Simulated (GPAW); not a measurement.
# Dielectric function and optical constants of MgS (Niningerite)

Aim: the dielectric function of MgS (Niningerite), and the optical constants that follow from it.

Main program and level: GPAW 26.7.0; DFT, PBE, plane-wave PAW (GPAW data sets), scalar-relativistic, RPA, optical limit.

### Step 1. Starting point

Symmetry: Fm-3m, No. 225, cubic system. The conventional cell has a = 5.203 Å, b = 5.203 Å, c = 5.203 Å, α = 90.00°, β = 90.00°, γ = 90.00°. S has 6 Mg at 2.60 Å nearest. Mg has 6 S at 2.60 Å nearest. Farther neighbours and most contacts between anions are not listed.

Structure file:

```
S Mg
1.0
     0.00000    2.60165    2.60165
     2.60165    0.00000    2.60165
     2.60165    2.60165    0.00000
S Mg
1 1
Direct
  0.50000 0.50000 0.50000
  0.00000 0.00000 0.00000
```

### Step 2. Bands for the response

The response needs many more empty bands than the density does.

This step: DFT, PBE, plane-wave PAW (GPAW data sets), scalar-relativistic, bands at fixed density (GPAW 26.7.0).

Input file nscf.py:

```python
from ase.dft.bandgap import bandgap
from gpaw import GPAW, FermiDirac

calc = GPAW('gs.gpw').fixed_density(kpts={'size': (12, 12, 12), 'gamma': True}, nbands=33, convergence={'bands': 27},
                                    occupations=FermiDirac(0.001), txt='nscf.txt')
print('gap (eV)', bandgap(calc, output=None)[0])
print('direct gap (eV)', bandgap(calc, direct=True, output=None)[0])
print('top band over the Fermi level (eV)', min(calc.get_eigenvalues(kpt=k)[26] for k in range(len(calc.get_ibz_k_points()))) - calc.get_fermi_level())
calc.write('full.gpw', mode='all')
```

The run is started by

```
$ OMP_NUM_THREADS=1 python nscf.py
```

Numbers of over 12 decimals in the logs are rounded to 6 here.

What it wrote:

```text
Diagonalizing LCAO Hamiltonian
Converting LCAO to pw mode
convergence criteria:
- Maximum integral of absolute [eigenst]ate change: 4e-08 eV^2 / valence electron
maximum number of iterations: 150

SCF iterations
|iter     |      energy | eigst |  dens |
|iter:   1||             | +3.16 |       |
|iter:   2||             | +1.62 |       |
|iter:   3||             | -0.09 |       |
|iter:   4||             | -1.84 |       |
|iter:   5||             | -3.53 |       |
|iter:   6||             | -5.03 |       |
|iter:   7||             | -6.54 |       |
|iter:   8||             | -7.46c|       |
SCF steps: 8
  __  _  _
 | _ |_)|_||  |
 |__||  | ||/\| - 26.7.0

Versions:
  Python: 3.12.14
  ASE:    3.29.0
  Numpy:  2.5.5
  Scipy:  1.18.1
  Libxc:  7.0.0

Input parameters:
  mode=PW(ecut=500.0),
  convergence={'bands': 27},
  gpts=array([20, 20, 20]),
  kpts=MonkhorstPack(size=(12, 12, 12), gamma=True),
  maxiter=150,
  nbands=33,
  occupations=Occupations(name='fermi-dirac', width=0.001, fixmagmom=False),
  parallel={},
  xc=XC(name='PBE')

--- standard output ---
gap (eV) 2.793744
direct gap (eV) 3.724336
top band over the Fermi level (eV) 27.447084
```

Wall time 29 s (1 thread of Arm Neoverse V1, shared host); peak memory 0.18 GiB.

This step gave:

| Property | Result |
| --- | --- |
| gap on the k-mesh | 2.794 eV |
| direct gap on the mesh | 3.724 eV |

### Step 3. Dielectric function, RPA

Local fields let the induced charge screen the field inside the cell, which as a rule lowers ε, most along directions where the density is uneven.

This step: DFT, PBE, plane-wave PAW (GPAW data sets), scalar-relativistic, RPA, optical limit (GPAW 26.7.0).

Input file df.py:

```python
from gpaw.response.df import DielectricFunction

df = DielectricFunction('full.gpw', frequencies={'type': 'nonlinear', 'domega0': 0.03, 'omega2': 8},
                        ecut=50,
                        eta=0.15,
                        nbands=27,
                        txt='df.txt')
for direction in ['x']:
    df.get_dielectric_function(xc='RPA', direction=direction, filename=f'df_{direction}.csv')
```

The run is started by

```
$ OMP_NUM_THREADS=1 python df.py
```

What it wrote:

```text
Using integrator: PointIntegrator
NonLinearFrequencyDescriptor(from 0.000 to 109.149 eV, 548 points)
Nonperiodic BCs:  [False False False]
Using integrator: PointIntegrator
NonLinearFrequencyDescriptor(from 0.000 to 109.149 eV, 548 points)
Nonperiodic BCs:  [False False False]

Calculating chi0 body with:
    Ground state adapter containing:
    Number of spins: 1
    Number of kpoints: 1728
    Number of irreducible kpoints: 72
    Number of completely occupied states: 8
    Number of partially occupied states: 8

    Linear response parametrization:
    q_c: [0.0, 0.0, 0.0]
    Number of frequency points: 548
    Planewave cutoff: 50.0
    Number of bands: 27
    Number of planewaves: 27
    Broadening (eta): 0.15

Integrating chi0 body.

Symmetries of q_c:
    Direct symmetries (Uq -> q): 48
    Indirect symmetries (TUq -> q): 0
In total 48 allowed symmetries.

72 groups of equivalent kpoints. 95.833333% reduction.

Integral kind: spectral function

Calculating chi0 optical extensions with:
    Ground state adapter containing:
    Number of spins: 1
    Number of kpoints: 1728
    Number of irreducible kpoints: 72
    Number of completely occupied states: 8
    Number of partially occupied states: 8

    Linear response parametrization:
    Number of frequency points: 548
    Planewave cutoff: 50.0
    Number of bands: 27
    Number of planewaves: 27
    Broadening (eta): 0.15
Integrating chi0 head and wings.

Symmetries of q_c:
    Direct symmetries (Uq -> q): 48
    Indirect symmetries (TUq -> q): 0
In total 48 allowed symmetries.

72 groups of equivalent kpoints. 95.833333% reduction.

Integral kind: spectral function wings
```

Elapsed: 6.5 s, on 1 thread; peak memory 0.22 GiB.

Read-outs, printed or worked out from the files:

```
electronic dielectric constant ε∞, mean over x, y and z (by symmetry where fewer were run) : 5.007
main peak of Im epsilon, first axis                                                        : 6.235 eV
```

Some rows of df_x.csv (energy; Re and Im without local fields; Re and Im with them):

```text
0.000000, 5.849860, -0.000000, 5.006978, -0.000000
0.429336, 5.871083, 0.014945, 5.023805, 0.011851
0.878195, 5.940157, 0.031621, 5.078584, 0.025082
1.347938, 6.069250, 0.051656, 5.181011, 0.041003
1.840057, 6.279100, 0.077879, 5.347688, 0.061909
2.356191, 6.607022, 0.116008, 5.608722, 0.092519
2.898142, 7.128157, 0.180617, 6.025730, 0.145266
3.467895, 8.035126, 0.343716, 6.762918, 0.287655
4.067647, 9.691694, 0.982805, 8.090443, 0.870651
4.699832, 11.824530, 3.385024, 9.598509, 2.783376
5.367152, 11.620849, 8.967759, 9.214689, 7.138861
6.072622, 5.919100, 14.787497, 5.039124, 11.256411
6.819608, 0.954504, 9.599879, 0.549919, 6.821986
7.611886, -0.635786, 9.053580, 0.256975, 5.410728
8.453705, -4.006316, 7.897050, -0.065249, 6.447630
9.349861, -3.190288, 3.329382, -1.676251, 3.457485
10.305790, -2.735166, 2.930740, -1.137210, 3.124904
11.327680, -2.179592, 1.709624, -1.091062, 2.344604
12.422601, -1.458316, 1.070503, -0.871517, 1.482525
13.598673, -1.125117, 0.576286, -1.044430, 1.246872
```

Values under the direct gap are tails of Lorentzian lines. The Im ε, E ∥ x by photon energy; read off at these points:

| photon energy (eV) | Im ε, E ∥ x |
| --- | --- |
| 0.00 | 0 |
| 0.50 | 0.0139 |
| 1.00 | 0.0290 |
| 1.50 | 0.0469 |
| 2.00 | 0.0702 |
| 2.50 | 0.104 |
| 3.00 | 0.160 |
| 3.50 | 0.307 |
| 4.00 | 0.704 |
| 4.50 | 1.83 |
| 5.00 | 4.47 |
| 5.50 | 8.05 |
| 6.00 | 10.8 |
| 6.23 | 12.9 |
| 6.50 | 8.04 |
| 7.00 | 6.58 |
| 7.50 | 5.60 |
| 8.00 | 5.19 |
| 8.50 | 6.55 |
| 9.00 | 4.02 |
| 9.50 | 3.14 |
| 10.00 | 3.00 |
| 10.50 | 2.73 |
| 11.00 | 2.45 |
| 11.50 | 2.18 |
| 12.00 | 1.79 |
| 12.50 | 1.49 |
| 13.00 | 1.34 |
| 13.50 | 1.37 |

Table of Re ε, E ∥ x by photon energy:

| photon energy (eV) | Re ε, E ∥ x |
| --- | --- |
| 0.0 | 5.01 |
| 0.5 | 5.03 |
| 1.0 | 5.10 |
| 1.5 | 5.23 |
| 2.0 | 5.42 |
| 2.5 | 5.70 |
| 3.0 | 6.13 |
| 3.5 | 6.82 |
| 4.0 | 7.87 |
| 4.5 | 9.07 |
| 5.0 | 10.8 |
| 5.5 | 9.83 |
| 6.0 | 5.27 |
| 6.5 | -1.31 |
| 7.0 | -0.0884 |
| 7.5 | 0.460 |
| 8.0 | 0.921 |
| 8.5 | -0.344 |
| 9.0 | -1.80 |
| 9.5 | -1.26 |
| 10.0 | -1.12 |
| 10.5 | -1.30 |
| 11.0 | -1.01 |
| 11.5 | -1.15 |
| 12.0 | -1.21 |
| 12.5 | -0.835 |
| 13.0 | -0.922 |
| 13.5 | -0.934 |

The loss function −Im 1/ε at q → 0, E ∥ x has structure finer than the step of the table below, so its rows give means over 0.5 eV, whole bins alone (the curve runs from 0 to 14.0 eV). Peaks (eV: height): 13.17: 0.565.

Values under the direct gap are tails of Lorentzian lines. Loss function −Im 1/ε at q → 0, E ∥ x against energy loss; means over each step:

| energy loss (eV) | loss function −Im 1/ε at q → 0, E ∥ x |
| --- | --- |
| 0.5 | 5.5e-4 |
| 1.0 | 0.00111 |
| 1.5 | 0.00172 |
| 2.0 | 0.00239 |
| 2.5 | 0.00320 |
| 3.0 | 0.00429 |
| 3.5 | 0.00701 |
| 4.0 | 0.0128 |
| 4.5 | 0.0222 |
| 5.0 | 0.0347 |
| 5.5 | 0.0534 |
| 6.0 | 0.0724 |
| 6.5 | 0.119 |
| 7.0 | 0.158 |
| 7.5 | 0.184 |
| 8.0 | 0.184 |
| 8.5 | 0.155 |
| 9.0 | 0.197 |
| 9.5 | 0.261 |
| 10.0 | 0.289 |
| 10.5 | 0.302 |
| 11.0 | 0.351 |
| 11.5 | 0.362 |
| 12.0 | 0.398 |
| 12.5 | 0.500 |
| 13.0 | 0.518 |
| 13.5 | 0.509 |

Values under the direct gap are tails of Lorentzian lines. Im ε, E ∥ x against photon energy; read off at these points:

| photon energy (eV) | without local fields | with local fields |
| --- | --- | --- |
| 0.00 | 0 | 0 |
| 0.50 | 0.0175 | 0.0139 |
| 1.00 | 0.0365 | 0.0290 |
| 1.50 | 0.0590 | 0.0469 |
| 2.00 | 0.0882 | 0.0702 |
| 2.50 | 0.130 | 0.104 |
| 3.00 | 0.198 | 0.160 |
| 3.50 | 0.364 | 0.307 |
| 4.00 | 0.806 | 0.704 |
| 4.50 | 2.17 | 1.83 |
| 5.00 | 5.65 | 4.47 |
| 5.50 | 10.5 | 8.05 |
| 6.00 | 14.1 | 10.8 |
| 6.23 | 16.0 | 12.9 |
| 6.50 | 10.0 | 8.04 |
| 7.00 | 9.36 | 6.58 |
| 7.50 | 9.31 | 5.60 |
| 8.00 | 8.69 | 5.19 |
| 8.50 | 7.57 | 6.55 |
| 9.00 | 4.12 | 4.02 |
| 9.50 | 3.26 | 3.14 |
| 10.00 | 3.04 | 3.00 |
| 10.50 | 2.40 | 2.73 |
| 11.00 | 2.13 | 2.45 |
| 11.50 | 1.58 | 2.18 |
| 12.00 | 1.17 | 1.79 |
| 12.50 | 1.04 | 1.49 |
| 13.00 | 0.806 | 1.34 |
| 13.50 | 0.667 | 1.37 |

Table of reflectivity at normal incidence, E ∥ x by photon energy; read off at these points:

| photon energy (eV) | reflectivity at normal incidence, E ∥ x (%) |
| --- | --- |
| 0.000 | 14.6 |
| 0.250 | 14.6 |
| 0.500 | 14.7 |
| 0.750 | 14.8 |
| 1.000 | 14.9 |
| 1.250 | 15.1 |
| 1.500 | 15.3 |
| 1.750 | 15.6 |
| 2.000 | 15.9 |
| 2.250 | 16.3 |
| 2.500 | 16.8 |
| 2.750 | 17.4 |
| 3.000 | 18.0 |
| 3.250 | 18.9 |
| 3.500 | 19.9 |
| 3.750 | 21.0 |
| 4.000 | 22.6 |
| 4.250 | 23.9 |
| 4.500 | 25.8 |
| 4.750 | 27.6 |
| 5.000 | 30.8 |
| 5.250 | 32.8 |
| 5.500 | 34.2 |
| 5.750 | 37.6 |
| 6.000 | 37.8 |
| 6.250 | 44.0 |
| 6.334 | 45.7 |
| 6.500 | 42.4 |
| 6.750 | 34.0 |
| 7.000 | 35.6 |
| 7.250 | 31.7 |
| 7.500 | 31.0 |
| 7.750 | 29.6 |
| 8.000 | 28.1 |
| 8.250 | 31.6 |
| 8.500 | 36.4 |
| 8.750 | 42.5 |
| 8.831 | 43.8 |
| 9.000 | 40.6 |
| 9.250 | 39.7 |
| 9.500 | 36.0 |
| 9.750 | 34.5 |
| 10.000 | 34.6 |
| 10.250 | 33.7 |
| 10.448 | 37.0 |
| 10.500 | 36.8 |
| 10.750 | 35.2 |
| 11.000 | 33.7 |
| 11.250 | 34.2 |
| 11.500 | 36.3 |
| 11.750 | 36.3 |
| 12.000 | 39.4 |
| 12.250 | 38.1 |
| 12.500 | 34.4 |
| 12.750 | 33.2 |
| 13.000 | 37.7 |
| 13.250 | 34.0 |
| 13.500 | 37.7 |
| 13.750 | 45.0 |

From ε follow the optical constants at some laser and lamp lines:

| wavelength (nm) | n | k | R (%) | 1/α |
| --- | --- | --- | --- | --- |
| 1550 | 2.25 | 0.005 | 14.8 | 24 µm |
| 1064 | 2.27 | 0.008 | 15.0 | 11 µm |
| 800 | 2.29 | 0.011 | 15.4 | 6.0 µm |
| 633 | 2.32 | 0.015 | 15.9 | 3.4 µm |
| 405 | 2.49 | 0.034 | 18.2 | 945 nm |
| 308 | 2.82 | 0.134 | 22.8 | 183 nm |
| 248 | 3.35 | 0.666 | 30.8 | 30 nm |

Below the direct gap, k and the depth come from the tails of the Lorentzian lines, not from transitions.

Rows near the edge hang on the gap, which this functional as a rule makes too small, and phonon-assisted absorption is left out.

### Step 4. What came out

```
electronic dielectric constant ε∞, mean over x, y and z (by symmetry where fewer were run) (RPA) : 5.01
main peak of Im epsilon, first axis                                                              : 6.23 eV
```

At this level (PBE, RPA) MgS has ε∞ = 5.01 and n = 2.25 at 1550 nm, and Im ε peaks at 6.2 eV. On the mesh the gap is 2.79 eV and the least direct gap 3.72 eV, so on this mesh the band edges lie at different points. Local fields change the static value along x from 5.85 to 5.01 (-14 %). Distinct maxima of Im ε, read by a parabola through the highest points, lie at 6.23 eV (13) and 8.54 eV (6.6). Excitons and phonon-assisted transitions are missing; PBE gaps are as a rule too small, which pulls the onset down and ε∞ up. The sum runs over mesh points, so small or evenly spaced maxima can still be ripples of the mesh.

[Machine, clock and banner lines and Python warnings are left out of the logs.]

[Logs are printed without paths, hosts, clocks, repeated set-up lines and the standing remarks that a program may print on its own settings, such as how far it seeks lower states.]

[Hosts, paths, dates, database ids (printed as entryN), source tags and the programs' standing remarks are cut or masked in the printed files.]
